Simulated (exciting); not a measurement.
# Ca2NF: the N K edge from the Bethe–Salpeter equation, part 3 of 3

Aim: the N K absorption edge of Ca2NF with the electron–hole interaction treated explicitly, and what each term of the kernel does.

exciting sodium; X-ray absorption, core-level Bethe-Salpeter equation, exchange and statically screened direct term, Tamm-Dancoff, all-electron LAPW+lo LDA.

So far. Step 6 (Exchange alone): Maxima (height): 4.7 eV (0.63), 6.6 eV (0.95), 9.9 eV (0.51) and 13.2 eV (0.43). Against the independent-particle run the r.m.s. difference is 5 %. Step 7 (Direct term alone): Maxima (height): 1.6 eV (1.06), 4.5 eV (0.80), 8.7 eV (0.39), 11.6 eV (0.26) and 20.6 eV (0.37). The spectrum differs from the singlet run by 7 % r.m.s. The highest maximum lies at 1.6 eV (1.06), against 1.9 eV (1.00).

**9. Ground state with other settings**

Level of this step: all-electron LAPW+lo DFT, LDA, ZORA valence, Dirac core, self-consistent field (exciting).

In this try the input is made faulty on purpose, to show what that does.

File input.xml:

```
<input>
  <title>Ca2NF</title>
  <structure speciespath="." autormt="false" epslat="1.0e-5">
    <crystal>
      <basevect>3.3481064063 1.9330301350 11.0010794904</basevect>
      <basevect>-3.3481064063 1.9330301350 11.0010794904</basevect>
      <basevect>0.0000000000 -3.8660602699 11.0010794904</basevect>
    </crystal>
    <species speciesfile="Ca.xml" rmt="2.464">
      <atom coord="0.7385980000 0.7385980000 0.7385980000"/>
      <atom coord="0.2614020000 0.2614020000 0.2614020000"/>
    </species>
    <species speciesfile="F.xml" rmt="2.300">
      <atom coord="0.5000000000 0.5000000000 0.5000000000"/>
    </species>
    <species speciesfile="N.xml" rmt="1.937">
      <atom coord="0.0000000000 0.0000000000 0.0000000000"/>
    </species>
  </structure>
  <groundstate do="fromscratch" xctype="LDA_PW" ngridk="4 4 4" rgkmax="3.5" gmaxvr="14" nempty="8" swidth="0.001" maxscl="100" epsengy="1e-5"/>
</input>
```

File SPECIES.xml, added lines:

```
<lo l="L">  <!-- L = 0, 1, 2 -->
  <wf matchingOrder="0" trialEnergy="0.1500" searchE="false"/>
  <wf matchingOrder="1" trialEnergy="0.1500" searchE="false"/>
  <wf matchingOrder="0" trialEnergy="0.9000" searchE="false"/>
</lo>
```

Command:

```sh
> OMP_NUM_THREADS=1 mpirun -n 2 exciting
```

Numbers of over 12 decimals in the logs are rounded to 6 here.

The log of the run:

```text
EXCITING SODIUM started
********************************************************************************
* Ground-state run starting from atomic densities                              *
********************************************************************************
+ Starting initialization                                                      +
[... lattice and species ...]
 Spin treatment                             :    spin-unpolarised
 Number of Bravais lattice symmetries       :      12
[...]
+ Self-consistent loop stopped                                                 +
 STATE.OUT is written
********************************************************************************
* Groundstate module stopped                                                   *
********************************************************************************
 Total time spent (seconds)                 :        21.66
- CAUTION! Warnings have been written in file WARNING.OUT !                    -
| EXCITING SODIUM stopped                                                      =
[key lines of the parts left out:]
Total energy                               :     -1511.20629053
Fermi energy                               :         0.13084456
```

Wall time 22 s (2 MPI ranks of Arm Neoverse V1, shared host).

Against the second ground state the total energy moves by 2271 meV an atom and the gap by -0.46 eV.

**10. Another input**

In this try the input is made faulty on purpose, to show what that does.

input.xml: that of step 9 with these lines changed.

```diff
@@ -19,3 +19,20 @@
   </structure>
-  <groundstate do="fromscratch" xctype="LDA_PW" ngridk="4 4 4" rgkmax="3.5" gmaxvr="14" nempty="8" swidth="0.001" maxscl="100" epsengy="1e-5"/>
+  <groundstate do="skip" xctype="LDA_PW" ngridk="4 4 4" rgkmax="3.5" gmaxvr="14" nempty="8" swidth="0.001" maxscl="100" epsengy="1e-5"/>
+  <xs xstype="BSE" ngridk="3 3 3" ngridq="3 3 3" vkloff="0.097 0.273 0.493" rgkmax="3.5" nempty="37" gqmax="3" lmaxapwwf="5" lmaxemat="2" broad="0.01654" tevout="true">
+    <energywindow intv="13.267 14.884" points="439"/>
+    <screening screentype="full" nempty="58"/>
+    <BSE xas="true" xasspecies="3" xasatom="1" xasedge="K" bsetype="singlet" nstlxas="1 33"/>
+    <qpointset>
+      <qpoint>0 0 0</qpoint>
+    </qpointset>
+    <plan>
+      <doonly task="xsgeneigvec"/>
+      <doonly task="writepmatxs"/>
+      <doonly task="scrgeneigvec"/>
+      <doonly task="scrwritepmat"/>
+      <doonly task="screen"/>
+      <doonly task="scrcoulint"/>
+      <doonly task="exccoulint"/>
+    </plan>
+  </xs>
 </input>
```

File input.xml for the last start (plan only):

```
  <plan>
    <doonly task="bse"/>
  </plan>
```

Command:

```sh
> OMP_NUM_THREADS=1 mpirun -n 2 exciting
> OMP_NUM_THREADS=2 exciting
```

The log of the run:

```text
| EXCITING SODIUM started for task xsgeneigvec ( 301)                          =
One-shot GS runs for BSE calculations
One-shot GS runs for k+qmt/2 grids
Info(xsgeneigvec): Generating eigenvectors for Q-point      1
Info(xsgeneigvec): Generation of eigenvectors finished
| EXCITING SODIUM started for task writepmatxs ( 320)                          =
Info(writepmatxs): Momentum matrix elements finished
| EXCITING SODIUM started for task scrgeneigvec ( 401)                         =
One-shot GS runs for BSE calculations
One-shot GS runs for k+qmt/2 grids
[...]
Info(setup_bse_block): Setting up RR part of hamiltonian
Info(setup_bse_block): Singlet spin state
Info(bse): Diagonalizing RR Hamiltonian (TDA)
Info(bse): Invoking Lapack routine ZHEEVR
      1782 eigen solutions found in the interval:
         i1=       1 i2=    1782
Info(bse): Writing excition energies and oscillator strengths to text file.
Info(makespectrum_dist): Making spectrum using formula for coupling with time reversed AR basis.
Info(makespectrum_dist): Using formalism for vanishing momentum transfer.
Info(writederived): Writing quantities derived from the macroscopic dielectric function.
Info(bselauncher): Spectrum finished for iqmt=  1
Info(bselauncher): All done for BSE type singlet
```

Wall time 8.1 min (2 MPI ranks).

The input has a fault: the basis cutoff rgkmax is far too low. Against the singlet run the r.m.s. difference is 50 %. The highest maximum lies at 7.9 eV (0.87), against 1.9 eV (1.00). The first bright state moves from -0.30 to 0.71 eV. The lowest bare transition of this run lies at 1.49 eV, against 0.48. A small basis shifts bands and core levels against each other.

```
E (eV)  first run  this run
  -4.0       0.02      0.01
  -3.0       0.03      0.02
  -2.0       0.05      0.03
  -1.0       0.11      0.04
   0.0       0.41      0.08
   1.0       0.92      0.27
   2.0       1.00      0.57
   3.0       0.86      0.75
   4.0       0.76      0.67
   5.0       0.74      0.53
   6.0       0.34      0.51
   7.0       0.31      0.65
   8.0       0.35      0.86
   9.0       0.38      0.47
  10.0       0.31      0.29
  11.0       0.25      0.52
  12.0       0.26      0.33
  13.0       0.25      0.36
  14.0       0.17      0.33
  15.0       0.14      0.23
  16.0       0.14      0.14
  17.0       0.15      0.18
  18.0       0.19      0.16
  19.0       0.23      0.21
  20.0       0.31      0.19
  21.0       0.36      0.26
```

**11. The levels of theory side by side**

```csv
level,curve passes 0.15 (eV),highest maximum (eV),its height
IP,1.4,6.5,0.97
RPA,1.6,6.6,0.95
direct only,-0.8,1.6,1.06
singlet,-0.7,1.9,1.00
```

```csv
E (eV),IP,RPA,direct only,singlet
-4.0,0.01,0.01,0.02,0.02
-3.0,0.01,0.01,0.04,0.03
-2.0,0.02,0.02,0.06,0.05
-1.0,0.02,0.02,0.13,0.11
0.0,0.05,0.04,0.49,0.41
1.0,0.12,0.11,1.01,0.92
2.0,0.23,0.21,1.04,1.00
3.0,0.41,0.37,0.85,0.86
4.0,0.58,0.53,0.75,0.76
5.0,0.63,0.59,0.69,0.74
6.0,0.76,0.72,0.33,0.34
7.0,0.78,0.81,0.30,0.31
8.0,0.43,0.44,0.34,0.35
9.0,0.34,0.35,0.37,0.38
10.0,0.50,0.51,0.29,0.31
11.0,0.41,0.41,0.24,0.25
12.0,0.33,0.33,0.25,0.26
13.0,0.42,0.42,0.24,0.25
14.0,0.36,0.37,0.16,0.17
15.0,0.26,0.27,0.14,0.14
16.0,0.22,0.22,0.13,0.14
17.0,0.17,0.18,0.14,0.15
18.0,0.17,0.17,0.19,0.19
19.0,0.18,0.18,0.23,0.23
20.0,0.22,0.22,0.31,0.31
21.0,0.30,0.30,0.34,0.36
```

**12. What came out**

```
absorber and edge   : N K, atom 4
surroundings        : 6 Ca at 2.40 Å (octahedral, site symmetry -3m)
first bright state  : -0.30 eV from the Kohn–Sham onset, on this mesh
highest maximum     : 1.9 eV
cost of the BSE run : 15 min on 2 MPI ranks of Arm Neoverse V1, shared host; the last task ran on as many threads
```

Is a core exciton bound? Undecided on this mesh: the first bright state (over 5 % of the brightest) lies at -0.30 eV from the Kohn–Sham onset and at -0.79 eV from the lowest bare transition of its own mesh. Changing the half width (eV) from 0.45 to 1.35 alters the spectrum by 22 % r.m.s. Exchange alone changes the independent-particle spectrum by 5 % r.m.s. Leaving exchange out of the full kernel changes the spectrum by 7 % r.m.s. With 27 k points the binding energies are rough, and fine structure above the first lines is partly noise of the mesh. Exchange and the short-range direct term aren't converged in the kernel cutoff. The zero comes from the unshifted 4×4×4 ground-state mesh; it is exact only where the band minimum lies on that mesh. The Kohn–Sham onset, 372 eV, is no photon energy: the scale needs a rigid shift. Bands and screening come from semilocal DFT, whose small gap overscreens. Vibrations and energy-dependent lifetimes are left out. The structure is a Materials Project entry, computed there, and may be a hypothetical form.

[Banner, clock and machine lines of the logs are left out without a mark of their own.]

[Logs are printed without paths, hosts, clocks, repeated set-up lines and the standing remarks that a program may print on its own settings, such as how far it seeks lower states.]

[Hosts, paths, dates, database ids (printed as entryN), source tags and the programs' standing remarks are cut or masked in the printed files.]
